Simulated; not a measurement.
# hypothetical GdYSn: which magnetic order is lowest, part 2 of 2

Aim: find out whether hypothetical GdYSn carries moments, and which collinear order costs least.

Plane-wave spin-polarised DFT; first run at PBE with U = 6 eV on Gd f; each input names its own settings.

So far: The structure; Coarse relaxation; Relaxation. The relaxed cell has a = 4.603, c = 16.893 Å (conventional setting).

In doubt: couplings from runs with rigid moments are approximate, which bears on exchange couplings and what follows from them.

## Step 4: Start 1: ferro ++

Level of this step: PBE with U = 6 eV on Gd f; plane-wave spin-polarised DFT, collinear, default PAW files, self-consistent single point.

The first start has every moment pointing the same way.

Contents of input.yaml:

```yaml
crystal:
  lattice:
    - [-2.30147129, 2.30147129, 8.44673142]
    - [2.30147129, -2.30147129, 8.44673142]
    - [2.30147129, 2.30147129, -8.44673142]
  atoms:
    - { symbol: Gd, position: [0.67707474, 0.67707474, 0.0], spin: 7.0 }
    - { symbol: Gd, position: [0.32292526, 0.32292526, 0.0], spin: 7.0 }
    - { symbol: "Y", position: [0.0, 0.5, 0.5] }
    - { symbol: "Y", position: [0.5, 0.0, 0.5] }
    - { symbol: Sn, position: [0.86553559, 0.86553559, 0.0] }
    - { symbol: Sn, position: [0.13446441, 0.13446441, 0.0] }
magnetization:
  spin_polarized: true
kpoints:
  mp_grid: { grid: [14, 14, 14] }
hamiltonian:
  xc: pbe
  hubbard:
    sites: [{ species: Gd, l: f, u_eff: 6.0 }]
    projectors: ortho-atomic
scf:
  occupations: { method: fermi_dirac, width: 0.1 }
  lower_state_search: "off"
checkpoint:
  write: ground.run
  compress: false
  write_wavefunctions: false
  write_every: 100000
output:
  write_density: true
  write_potential: true
  elf: true
  volumetric_format: npy
```

Started as:

```bash
$ dft run input.yaml --threads 4 --pin off --max-ram 8192MiB --backend cpu --events-out ev --progress --plain --runs-dir out
```

Numbers of over 12 decimals in the logs are rounded to 6 here.

Log:

```text
[...]
Crystal: 6 atoms, lattice volume = 178.962 Å³
Basis set: ecut = 420 eV, 3517 PW (Γ), FFT grids on a1−a2, a2, a1+a3
Bands: 60, of which v1, the nominal top of the filled ones, is band 43 counted from 1 (42 counted from 0)
Symmetry: 16 space group operations
[...]
k-points: 244 of 2744
[...]
Starting moments: Σ|m| = 14 μB on 2 of 6 sites
[...]
SCF iter   1: F=—  HF=-38409.055724 eV  |F-HF|=—  |Δ(HF+E_count)|=         —  Δρ=1.79e-1 (↑1.54e-1 ↓1.79e-1)  dr2=1.37e1  dr2_m=4.52e1  M=15.307 μB ∫|m|=15.591 μB  β_m=1.00  ethr=3.10e-3  ⟨swp⟩=6.5  Hψ=105677  notcnv=0
[...]
SCF iter  17: F=-38413.723134 eV  HF=-38413.723134 eV  |F-HF|=3.54e-9  |Δ(HF+E_count)|=   5.39e-8  Δρ=2.24e-6 (↑2.24e-6 ↓1.71e-6)  dr2=1.05e-8  dr2_m=5.11e-9  M=15.394 μB ∫|m|=15.769 μB  ethr=1.16e-10  ⟨swp⟩=4.0  Hψ=73274  notcnv=0
SCF 1 converged in 17 iterations: F = -38413.723134 eV  dr2 = 1.05e-8
[...]
SCF converged after 17 iterations
Magnetization: 15.3937 μB (50.6968 up, 35.3032 down)
Absolute magnetization: 15.7721 μB (∫|ρ↑−ρ↓|, with the PAW one-centre terms)
[...]
Per-site moments (μB) at R_I (Å): [(7.274392, 1.313300), (7.274392, 1.313300), (0.046188, 1.333900), (0.046188, 1.333900), (-0.057053, 1.313300), (-0.057053, 1.313300)]
Free energy (F): -38413.723134 eV
[...]
Internal energy: -38413.554273 eV  (E = F + TS)
E sigma→0 (E₀):  -38413.638703 eV
Entropy (-TS):   -0.168861 eV (-28.143 meV/atom)
Fermi energy:    11.223077 eV
[...]
--- Band table (eV; the first three rows and the last of 488) ---
  k-point 0 ↑: bands = [... 39 lower, 2.6193, 3.1434, 4.1840, 7.3899, 8.9920, 10.0002, 10.0002, 10.0157, ... 13 higher]
  k-point 1 ↑: bands = [... 39 lower, 2.6194, 3.2132, 4.2190, 7.4723, 9.0332, 9.8356, 9.9121, 9.9825, ... 13 higher]
  k-point 2 ↑: bands = [... 39 lower, 2.6188, 3.4131, 4.3059, 7.7044, 9.0860, 9.4256, 9.7533, 9.8986, ... 13 higher]
  k-point 243 ↓: bands = [... 39 lower, 13.0244, 13.0244, 13.4577, 13.6477, 13.6477, 13.6593, 13.7310, 13.9133, ... 13 higher]
Occupation matrices written to <dir>
```

The job ended after 2.5 min (4 threads of Arm Neoverse V2, shared host; peak memory 3.9 GiB).

Site moment by atom:

```
atom  site moment (μB)
 Gd1              7.27
 Gd2              7.27
  Y3              0.05
  Y4              0.05
 Sn5             -0.06
 Sn6             -0.06
```

The run ends ferromagnetic, with moments up to 7.27 μB.

Spin density in the ac plane of the conventional cell at fractional y = 0.000, with atoms of Gd and Y and Sn within 0.2 Å of it.

Ten even steps from '_' (0 e/Å³) to '@' (12 e/Å³), each cell a mean:
```
____________________________
____________________________
____________________________
____________________________
____________________________
____________________________
..__________________________
@@==____________________..##
::..______________________::
____________________________
____________________________
____________________________
____________________________
____________________________
____________________________
++::____________________..==
%%--____________________..**
____________________________
____________________________
____________________________
____________________________
____________________________
____________________________
____________________________
```
Columns run along a (4.6 Å), rows up along c (16.9 Å), edges of the conventional cell, whose origin can differ from the input's. Atoms in or near the plane, at fractional coordinates: Gd at (0.00, 0.68), Gd at (0.00, 0.32), Y at (0.50, 0.00), Y at (0.50, 0.50), Sn at (0.00, 0.87), Sn at (0.00, 0.13).

Valence density in the ac plane of the conventional cell at fractional y = 0.000, with atoms of Gd and Y and Sn within 0.2 Å of it. It is the smooth field of the valence electrons, not physical close to the nuclei.

Ten steps, logarithmic in the rise over the least value, from '0' (0 e/Å³) to '9' (12 e/Å³), each cell a mean:
```
11113566642111
32211222211123
87421000012368
98521000012369
43210000001234
11100000000011
65310000000246
98630000001479
87420000001367
21100000000012
00001244321000
00114677652100
00013566642100
00001122210000
32100000000123
87520000001468
98630000001479
54210000000135
11100000000111
54311000001245
98521000012479
76421000011357
22111344321112
10114677652101
```
Columns run along a (4.6 Å), rows up along c (16.9 Å), edges of the conventional cell, whose origin can differ from the input's. Atoms in or near the plane, at fractional coordinates: Gd at (0.00, 0.68), Gd at (0.00, 0.32), Y at (0.50, 0.00), Y at (0.50, 0.50), Sn at (0.00, 0.87), Sn at (0.00, 0.13).

ELF in the ac plane of the conventional cell at fractional y = 0.000, with atoms of Gd and Y and Sn within 0.2 Å of it. It is the smooth field of the valence electrons, not physical close to the nuclei.

Ten even steps from '_' (0.02) to '@' (0.82), each cell a mean:
```
**++--..++@@@@%%@@##::::==**
==++++==::::----::::--++++==
__..--==++==::::--++++==::..
__..--==**++----==**++--::__
====++****==--::==++****====
----------------------------
####==..__..::--::....--**##
++@@@@==__..::::..__..##@@##
%%%%**::__..::--::....==##%%
--::::................::::--
##**==::::--++++==::..--**##
%%##--::**@@%%##@@%%--::++%%
%%##==::++@@@@%%@@##--::**%%
++++==::..::----::..::--++++
==--::....::::::::......--==
%%@@##--__..::--::....++@@@@
**@@%%==__..::::..__..**@@%%
**++--....::::--::....::==++
======++====------==++======
----==****++--::==****++==--
____--==**++----==**++--..__
..::--++++--::..::==++==--..
++++++--::--++++==--::==++++
**++::..**@@@@##@@%%--..--++
```
Columns run along a (4.6 Å), rows up along c (16.9 Å), edges of the conventional cell, whose origin can differ from the input's. Atoms in or near the plane, at fractional coordinates: Gd at (0.00, 0.68), Gd at (0.00, 0.32), Y at (0.50, 0.00), Y at (0.50, 0.50), Sn at (0.00, 0.87), Sn at (0.00, 0.13).

## Step 5: Order 2, typed as antiferro +−

Opposed moments come next; the k mesh has the same density, so that energies compare.

Changes to input.yaml since step 4:

```diff
@@ -7,3 +7,3 @@
     - { symbol: Gd, position: [0.67707474, 0.67707474, 0.0], spin: 7.0 }
-    - { symbol: Gd, position: [0.32292526, 0.32292526, 0.0], spin: 7.0 }
+    - { symbol: Gd, position: [0.32292526, 0.32292526, 0.0], spin: -7.0 }
     - { symbol: "Y", position: [0.0, 0.5, 0.5] }
@@ -29,6 +29 @@
   write_every: 100000
-output:
-  write_density: true
-  write_potential: true
-  elf: true
-  volumetric_format: npy
```

Log:

```text
[...]
Crystal: 6 atoms, lattice volume = 178.962 Å³
Basis set: ecut = 420 eV, 3517 PW (Γ), FFT grids on a1+a3, a2+a3, a3
Bands: 60, of which v1, the nominal top of the filled ones, is band 43 counted from 1 (42 counted from 0)
Symmetry: 8 space group operations
[...]
k-points: 244 of 2744 (time reversal used)
[...]
Starting moments: Σ|m| = 14 μB on 2 of 6 sites
Starting magnetic order: antiferromagnet; an inversion exchanges its spin sublattices: spin-degenerate at every k-point
[...]
SCF iter   1: F=—  HF=-38409.057926 eV  |F-HF|=—  |Δ(HF+E_count)|=         —  Δρ=1.67e-1 (↑1.67e-1 ↓1.67e-1)  dr2=1.56e1  dr2_m=4.52e1  M=-0.000 μB ∫|m|=15.090 μB  β_m=1.00  ethr=3.10e-3  ⟨swp⟩=6.6  Hψ=113239  notcnv=0
[...]
SCF iter  13: F=-38413.618628 eV  HF=-38413.618628 eV  |F-HF|=4.29e-10  |Δ(HF+E_count)|=   1.68e-7  Δρ=2.55e-6 (↑2.55e-6 ↓2.55e-6)  dr2=3.37e-8  dr2_m=6.93e-9  M=-0.000 μB ∫|m|=14.916 μB  ethr=1.16e-10  ⟨swp⟩=3.3  Hψ=60956  notcnv=0
SCF 1 converged in 13 iterations: F = -38413.618628 eV  dr2 = 3.37e-8
[...]
SCF converged after 13 iterations
Magnetization: -0.0000 μB (43.0000 up, 43.0000 down)
Absolute magnetization: 14.9183 μB (∫|ρ↑−ρ↓|, with the PAW one-centre terms)
[...]
Per-site moments (μB) at R_I (Å): [(7.165376, 1.313300), (-7.165377, 1.313300), (-1.2971388106573213e-6, 1.333900), (-1.297138810451143e-6, 1.333900), (0.025812, 1.313300), (-0.025811, 1.313300)]
Free energy (F): -38413.618628 eV
[...]
Internal energy: -38413.392531 eV  (E = F + TS)
E sigma→0 (E₀):  -38413.505579 eV
Entropy (-TS):   -0.226097 eV (-37.683 meV/atom)
Fermi energy:    11.261625 eV
[...]
Occupation matrices written to <dir>
```

Elapsed: 2.7 min, on 4 threads; peak memory 4.2 GiB; 11 min of CPU time.

Site moment by atom:

```
atom  site moment (μB)
 Gd1              7.17
 Gd2             -7.17
  Y3              0.00
  Y4              0.00
 Sn5              0.03
 Sn6             -0.03
```

The run ends antiferromagnetic, with moments up to 7.17 μB, 17.4 meV an atom above the first run in free energy.

## Step 6: Run 3 (antiferro q=(1/2,1/2,1/2) +−+−)

Wavevectors q are in fractions of the reciprocal vectors of the first cell as typed.

The cell is doubled to 12 atoms to hold this order.

input.yaml, the sections that differ from step 5:

```yaml
crystal:
  lattice:
    - [-4.60294258, 4.60294258, 16.89346284]
    - [0.0, 0.0, 16.89346284]
    - [0.0, 4.60294258, 0.0]
  atoms:
    - { symbol: Gd, position: [0.0, 0.67707474, 0.0], spin: 7.0 }
    - { symbol: Gd, position: [0.5, 0.67707474, 0.0], spin: -7.0 }
    - { symbol: Gd, position: [0.0, 0.32292526, 0.0], spin: 7.0 }
    - { symbol: Gd, position: [0.5, 0.32292526, 0.0], spin: -7.0 }
    - { symbol: "Y", position: [0.5, 0.5, 0.5] }
    - { symbol: "Y", position: [0.0, 0.5, 0.5] }
    - { symbol: "Y", position: [0.0, 0.0, 0.5] }
    - { symbol: "Y", position: [0.5, 0.0, 0.5] }
    - { symbol: Sn, position: [0.0, 0.86553559, 0.0] }
    - { symbol: Sn, position: [0.5, 0.86553559, 0.0] }
    - { symbol: Sn, position: [0.0, 0.13446441, 0.0] }
    - { symbol: Sn, position: [0.5, 0.13446441, 0.0] }
kpoints:
  mp_grid: { grid: [7, 14, 14] }
# magnetization, hamiltonian, scf, checkpoint: as in step 5
```

Log:

```text
[...]
Crystal: 12 atoms, lattice volume = 357.923 Å³
Basis set: ecut = 420 eV, 7009 PW (Γ), FFT grids on a1−a2−a3, a2, a3
Bands: 120, of which v1, the nominal top of the filled ones, is band 86 counted from 1 (85 counted from 0)
Symmetry: 16 space group operations
[...]
k-points: 144 of 1372
[...]
Starting moments: Σ|m| = 28 μB on 4 of 12 sites
[...]
Free energy (F): -76827.258714 eV
[...]
Internal energy: -76826.826259 eV  (E = F + TS)
E sigma→0 (E₀):  -76827.042487 eV
Entropy (-TS):   -0.432456 eV (-36.038 meV/atom)
Fermi energy:    11.249984 eV
[...]
Occupation matrices written to <dir>
[key lines of the parts left out:]
SCF converged after 13 iterations
Magnetization: 0.0000 μB (86.0000 up, 86.0000 down)
```

Wall time 2.9 min (4 threads); peak memory 7.2 GiB; 11 min of CPU time.

Site moment by atom:

```
atom  site moment (μB)
 Gd1              7.18
 Gd2             -7.18
 Gd3              7.18
 Gd4             -7.18
  Y5             -0.04
  Y6              0.04
  Y7             -0.04
  Y8              0.04
 Sn9              0.03
Sn10             -0.03
Sn11              0.03
Sn12             -0.03
```

The run ends antiferromagnetic, with moments up to 7.18 μB, 15.6 meV an atom above the first run in free energy.

## Step 7: Start 4: antiferro q=(0,1/2,0) +−−+

This order needs a doubled cell of 12 atoms.

This run holds the same structure in another cell (a 18.104 → 9.052 Å, b 16.893 → 18.104 Å, c 4.603 → 9.052 Å, α 90.0 → 150.5°, β 75.3 → 150.5°, γ 21.1 → 42.1°).

input.yaml, the sections that differ from step 6:

```yaml
crystal:
  lattice:
    - [-2.30147129, 2.30147129, 8.44673142]
    - [4.60294258, -4.60294258, 16.89346284]
    - [2.30147129, 2.30147129, -8.44673142]
  atoms:
    - { symbol: Gd, position: [0.67707474, 0.33853737, 0.0], spin: 7.0 }
    - { symbol: Gd, position: [0.67707474, 0.83853737, 0.0], spin: -7.0 }
    - { symbol: Gd, position: [0.32292526, 0.16146263, 0.0], spin: -7.0 }
    - { symbol: Gd, position: [0.32292526, 0.66146263, 0.0], spin: 7.0 }
    - { symbol: "Y", position: [0.0, 0.25, 0.5] }
    - { symbol: "Y", position: [0.0, 0.75, 0.5] }
    - { symbol: "Y", position: [0.5, 0.0, 0.5] }
    - { symbol: "Y", position: [0.5, 0.5, 0.5] }
    - { symbol: Sn, position: [0.86553559, 0.432767795, 0.0] }
    - { symbol: Sn, position: [0.86553559, 0.932767795, 0.0] }
    - { symbol: Sn, position: [0.13446441, 0.067232205, 0.0] }
    - { symbol: Sn, position: [0.13446441, 0.567232205, 0.0] }
kpoints:
  mp_grid: { grid: [14, 7, 14] }
# magnetization, hamiltonian, scf, checkpoint: as in step 6
```

Log:

```text
basis.fft_grid_basis auto: the FFT boxes are laid along the combinations [[1, 0, 1], [0, 1, 2], [0, 0, 1]] of the cell's own vectors, 4.603, 9.206 and 9.052 Å long. The dense box has 32×64×64 points. Along the cell's own vectors, as sized, it would have 64×125×64, 3.91 times as many. basis.fft_grid_basis: typed keeps the cell's own vectors: state it where this run's energies or levels are differenced outside the engine with another run's, or held beside a run that keeps those vectors.
Engine: dft, aarch64-unknown-linux-gnu
Pseudopotentials: kind: paw
[...]
with nothing else changed it takes a maximum of at least 15.53 GiB, with nothing to spare, and 17.09 GiB leaves up to a tenth: --max-ram 17.09GiB where that set the maximum, else more of the term that did, and with no share typed, where 17.09 GiB is over 0.88 of the host's memory or its container's limit, a share of 0.88 or more that holds the maximum too (--max-ram-frac F), where one does; The budget is ten eleventh [...]
```

It took 29 s on 4 threads; peak memory 6.1 GiB.

The run ended with an error.

The program's message: “Error: memory limit exceeded: the `cold-start seed` phase needs 15.53 GiB against the run's memory maximum of 8.00 GiB; largest carriers: wavefunctions 9.31 GiB, hubbard atomic tables 5.58 GiB, unmode …”

The program's reason: memory limit exceeded: the `cold-start seed` phase needs 15.53 GiB against the run's memory maximum of 8.00 GiB.

## Step 8: The states side by side

Lowest of the starts tried; no proof of the ground state. Ranking, by row:

```
                   typed order        final state  order kept  energy over the lowest (meV an atom)  energy (meV a magnetic atom)  largest moment (μB)  net moment (μB a cell)  atoms
                      ferro ++      ferromagnetic         yes                                     0                             0                7.274                   15.39      6
antiferro q=(1/2,1/2,1/2) +-+-  antiferromagnetic         yes                                 15.63                         46.89                7.179                       0     12
                  antiferro +-  antiferromagnetic         yes                                 17.42                         52.25                7.165                       0      6
```

## Step 9: Do the couplings give these energies?

Couplings from a run on the lowest state (rigid moments), for some of the shells:

```
 pair  distance (Å)  mean J (meV)  range within the shell (meV)
Gd–Gd          4.08          6.16                             0
Gd–Gd          4.60          1.41                             0
Gd–Gd          5.98         0.659                             0
Gd–Gd          6.51       -8.8e-4                             0
Gd–Gd          7.55         0.460                             0
Gd–Gd          7.68        0.0522                             0
Gd–Gd          8.84        0.0773                             0
Gd–Gd          9.05        0.0566                             0
```

With E = −Σ J e·e over ordered pairs, summed pair by pair out to 11.90 Å, the orders cost (meV a magnetic atom):

```
                   typed order  self-consistent  from the couplings
                      ferro ++              0.0                 0.0
antiferro q=(1/2,1/2,1/2) +-+-             46.9                52.7
                  antiferro +-             52.3                55.2
```

## Step 10: Summary of results

```
lowest state found                : ferromagnetic (typed ferro ++)
largest site moment in that state : 7.27 μB
net moment a cell in that state   : 15.4 μB
next state                        : antiferromagnetic, 46.9 meV a magnetic atom higher
```

**Reading.** Of the runs that finished, the ferromagnetic state from the start «ferro ++» lies lowest, with moments up to 7.27 μB, 47 meV a magnetic atom below the next, an antiferromagnetic state. The moments on Gd change by no more than 2 % between the orders, so they keep their size. The couplings rank the orders as the self-consistent runs do; the largest miss is 5.79 meV, on an order at 46.9 meV. Not in the ranking, since the run did not finish: «antiferro q=(0,1/2,0) +−−+». These are free energies at a smearing of 0.1 eV. Over both relaxations the volume changed by +8.8 %. The shortest Gd–Gd distance went from 3.97 to 4.08 Å.

Caveats: Only free energies at a smearing of 0.1 eV are compared; with states at the Fermi level the differences shift at zero width. Only the starts of this study were tried, which is no proof of the ground state: further patterns and wavevectors are not in the ranking. The program's own search for lower states was off in the run that this rests on. The 4f shell is half filled, so it carries no orbital moment to first order.

[Logs and program files are shortened in this print: banners, set-up blocks, solver, clock and traceback lines can be left out without a mark of their own.]

[Logs are printed without paths, hosts, clocks, repeated set-up lines and the standing remarks that a program may print on its own settings, such as how far it seeks lower states.]

[Hosts, paths, dates, database ids (printed as entryN), source tags and the programs' standing remarks are cut or masked in the printed files.]

[Where a cell is said to come from a database of computed structures, the database is the Materials Project.]
